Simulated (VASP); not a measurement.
# Basis-set extrapolation of the G₀W₀ gap and valence edge of diamond

Diamond is considered for power devices and ultraviolet detectors, where the gap and the positions of the band edges matter. In a G₀W₀ calculation both depend on how many empty states are included, and each enlargement of the basis costs time and memory. We ask what two affordable runs predict for a third, larger one and for the complete basis.

## Why the error falls as 1/N

We start from the static Coulomb-hole energy of a state $i$, which is half the screened part of the interaction, $W-v=v\chi v$, taken at the position of the electron. Let $e^2$ stand for the squared charge over $4\pi\varepsilon_0$, and $a_0$ for the Bohr radius.

At large wavenumber $G$ the electrons, of density $n$, respond as if free and independent. This is the first approximation, and it gives

$$v=\frac{4\pi e^2}{G^2},\qquad \chi\to-\frac{4m_e n}{\hbar^2G^2},\qquad W-v\to-\frac{64\pi^2e^2n}{a_0G^6}.$$

The Coulomb hole takes half of this. A second factor of one half comes from recoil: the electron itself is scattered into a state of energy $\hbar^2G^2/2m_e$, which doubles the energy denominator. The terms beyond a cutoff $G_c$ then add up to

$$-\int_{G_c}^{\infty}\frac{4\pi G^2\,dG}{(2\pi)^3}\,\frac{16\pi^2e^2\bar n_i}{a_0G^6}=-\frac{8}{3}\,\frac{e^2\bar n_i}{a_0G_c^3},\qquad \bar n_i=\int|\psi_i|^2\,n\,d^3r.$$

Here $\bar n_i$ is the electron density that the state samples. Its use is the second approximation, valid when the density varies slowly over a length $1/G_c$.

The high empty states are also taken as free-electron-like. In a cell of volume $V$ the number of bands up to the cutoff energy $E_c$ is

$$N=\frac{VG_c^3}{6\pi^2}=\frac{V}{6\pi^2}\left(\frac{2m_eE_c}{\hbar^2}\right)^{3/2}.$$

A truncated calculation lacks the negative terms, so it places the level too high by

$$\frac{4}{9\pi^2}\,\frac{e^2}{a_0}\,\frac{V\bar n_i}{N}\;\propto\;E_c^{-3/2}.$$

The quasiparticle renormalisation factor changes the coefficient but not the power. Each term needs both a component of the response at $G$ and an empty state to scatter into, so bands and screening cutoff must rise together. If only one is raised, the other still cuts off the sum and the result settles on a false plateau.

For the gap and for the shift of the valence top from its Kohn-Sham level we therefore write

$$E_g(N)=E_{g,\infty}+\frac{b}{N},\qquad \Delta_v(N)=\Delta_{v,\infty}+\frac{b_v}{N}.$$

The coefficient of the gap is the difference between those of the two edges. Apart from a difference in the renormalisation factors, it vanishes only if both edge states sample the same density. We fit the coefficients to two runs.

## The two runs for diamond

| quantity | symbol | value | unit | origin |
| --- | --- | --- | --- | --- |
| k-point mesh of the calculation | $\mathbf{k}$ | 5×5×5 | – | setting of the run |
| band edges on the mesh: valence top, conduction bottom (fractional k); the true edges may lie off the mesh | $\mathbf{k}_v, \mathbf{k}_c$ | (0, 0, 0), (0.4, 0.4, 0) | – | computed [1] |
| Kohn-Sham gap on the mesh | $E_g^{KS}$ | 4.131 | eV | computed [1] |
| bands, run 1 | $N_1$ | 28 | – | setting of the run |
| screening cutoff, run 1 | $E^\chi_1$ | 100 | eV | setting of the run |
| quasiparticle gap on the mesh, run 1 | $E_{g,1}$ | 5.179 | eV | computed [1] |
| shift of the valence top, run 1 | $\Delta_{v,1}$ | 0.080 | eV | computed [1] |
| bands, run 2 | $N_2$ | 56 | – | setting of the run |
| screening cutoff, run 2 | $E^\chi_2$ | 160 | eV | setting of the run |
| quasiparticle gap on the mesh, run 2 | $E_{g,2}$ | 5.350 | eV | computed [1] |
| shift of the valence top, run 2 | $\Delta_{v,2}$ | −0.383 | eV | computed [1] |
| bands, run 3 | $N_3$ | 96 | – | setting of the run |
| screening cutoff, run 3 | $E^\chi_3$ | 240 | eV | setting of the run |

[1] Computed: VASP 6.6.1, plane waves and PAW, G0W0 on LDA.

The starting structure of one or more of the runs came from the Crystallography Open Database; the cell was held fixed, and only the atoms were allowed to relax in LDA. Diamond has an indirect gap. The conduction edge on this mesh lies four fifths of the way from $\Gamma$ to X, on the line that holds the true minimum.

The variable $1/N$ changes between the runs by

$$\delta x=\frac1{N_1}-\frac1{N_2}=\frac1{28}-\frac1{56}=0.01786.$$

For the gap this gives

$$b=\frac{E_{g,1}-E_{g,2}}{\delta x}=\frac{5.179-5.350}{0.01786}\ \text{eV}=-9.57\ \text{eV},$$

$$E_{g,\infty}=E_{g,2}-\frac{b}{N_2}=\left(5.350+\frac{9.57}{56}\right)\text{eV}=5.521\ \text{eV}.$$

The law also gives this limit directly: doubling $N$ halves the error, so the part still missing equals the last change, 0.171 eV, which is added to 5.350 eV. This agreement holds by construction; it checks the arithmetic, not the law.

For the valence edge,

$$b_v=\frac{\Delta_{v,1}-\Delta_{v,2}}{\delta x}=\frac{0.080+0.383}{0.01786}\ \text{eV}=25.9\ \text{eV},$$

$$\Delta_{v,\infty}=\Delta_{v,2}-\frac{b_v}{N_2}=\left(-0.383-\frac{25.9}{56}\right)\text{eV}=-0.845\ \text{eV}.$$

The positive sign of $b_v$ is the one derived above: the level sinks as the basis grows. The ratio $|b/b_v|=9.57/25.9=0.37$ is the share of this drift that is left in the gap. The conduction edge sinks too, but less.

For the third run, with 96 bands,

$$E_{g,3}=E_{g,\infty}+\frac{b}{N_3}=\left(5.521-\frac{9.57}{96}\right)\text{eV}=5.421\ \text{eV},$$

$$\Delta_{v,3}=\Delta_{v,\infty}+\frac{b_v}{N_3}=\left(-0.845+\frac{25.9}{96}\right)\text{eV}=-0.575\ \text{eV}.$$

The gap should thus open by $\delta=5.421-5.350=0.071$ eV from run 2.

| step | symbol | value | unit |
| --- | --- | --- | --- |
| change of the variable between the runs | $\delta x$ | 0.01786 | – |
| coefficient for the gap | $b$ | −9.57 | eV |
| limit of the gap | $E_{g,\infty}$ | 5.521 | eV |
| coefficient for the valence edge | $b_v$ | 25.9 | eV |
| limit of the valence shift | $\Delta_{v,\infty}$ | −0.845 | eV |
| predicted gap of run 3 | $E_{g,3}$ | 5.421 | eV |
| predicted valence shift of run 3 | $\Delta_{v,3}$ | −0.575 | eV |
| predicted change from run 2 | $\delta$ | 0.071 | eV |
| share of the valence edge's drift that is left in the gap | $∣b/b_v∣$ | 0.37 | – |

## What the third run shows

The reference is the same G₀W₀ calculation carried out with the larger basis.

| quantity | by hand | reference | unit | hand value less reference |
| --- | --- | --- | --- | --- |
| gap, against run 3 | 5.421 | 5.448 (a) | eV | −0.027 |
| change from run 2 | 0.071 | 0.098 (a) | eV | −0.0270 |
| valence shift of run 3 | −0.575 | −0.625 (a) | eV | +0.050 |

(a) Full calculation, as in [1].

The predicted gap is 0.027 eV too small. The sharper test is the change from run 2, since most of the gap was already present there: the law finds the right direction and about seven tenths of the size. The valence edge also sinks further than predicted, by 0.050 eV.

A small part of the miss comes from the choice of variable. From run 2 to run 3 the cutoff rises by half, which calls for about 1.8 times as many bands; the number used rises by about 1.7. Extrapolating in $E_c^{-3/2}$ instead would enlarge the predicted step by less than a tenth, whereas the computed step is larger by more than a third.

The main cause is that the smallest run lies short of the asymptotic range. The derivation treats the valence electrons as free and independent and the density as slowly varying. At a cutoff of 100 eV neither approximation is safe, because the energies of the valence electrons, roughly tens of eV, are not negligible beside it. The corrections can act in opposite directions, and the three runs do not separate them; they show only that the slope from the first two runs is too shallow. Mesh, potentials and geometry are the same in all three runs, so the bend does not come from a change in any of them.

The limit of 5.521 eV is therefore probably too low as well. If the remaining correction is scaled up in the same proportion as the last step, the complete-basis gap comes out near 5.6 eV, as a rough figure. Either limit belongs to these potentials and this mesh, and says nothing about the error of G₀W₀ on LDA itself.

## Rule of thumb

When the number of bands is doubled and the screening cutoff is raised by a factor of about 1.6, the correction still missing is about as large as the change just seen. For diamond, starting from 28 bands, this rule gives the direction and most of the correction, but not the gap to 0.01 eV. A third run is needed to show whether the points lie on a line in $1/N$. The need is greater where the absolute position of a band edge is wanted, because the partial cancellation that helps the gap is then absent.

Measured cost of this study's runs, whether or not they are used above (VASP, C, 2 atoms), all on 4 MPI ranks of Intel Xeon 6975P-C (Granite Rapids), shared host:

| run | level | k-mesh | cutoff | bands | screening cutoff | runs | wall time |
| --- | --- | --- | --- | --- | --- | --- | --- |
| relaxation of atoms | LDA | 10×10×10 | 460 eV | – | – | 1 | 1.2 s |
| SCF and bands | LDA | 10×10×10 to 14×14×14 | 460 eV to 640 eV | – | – | 4 | 2.2 to 4.2 s each |
| SCF and bands | PBE | 10×10×10 | 460 eV | – | – | 1 | 2.4 s |
| SCF and bands | r2SCAN | 10×10×10 | 460 eV | – | – | 1 | 7.2 s |
| cell relaxation | LDA | 10×10×10 | 520 eV | – | – | 2 | 1.8 to 2.8 s each |
| SCF | LDA | 5×5×5 to 10×10×10 | 440 eV to 460 eV | – | – | 4 | 1.2 to 1.6 s each |
| SCF and bands | HSE06 | 7×7×7 | 460 eV | – | – | 1 | 63 s |
| SCF and bands | PBE0 | 7×7×7 | 460 eV | – | – | 1 | 70 s |
| SCF and bands | – | 7×7×7 | 460 eV | – | – | 1 | 90 s |
| empty bands | LDA | 5×5×5 | 440 eV | – | – | 3 | 1.6 s each |
| G0W0 | LDA | 5×5×5 | 440 eV | 28 to 96 | 100 eV to 240 eV | 3 | 5 to 13 s each |

Each time is that of one step. Some steps read the files of earlier runs, which need not all be listed here.
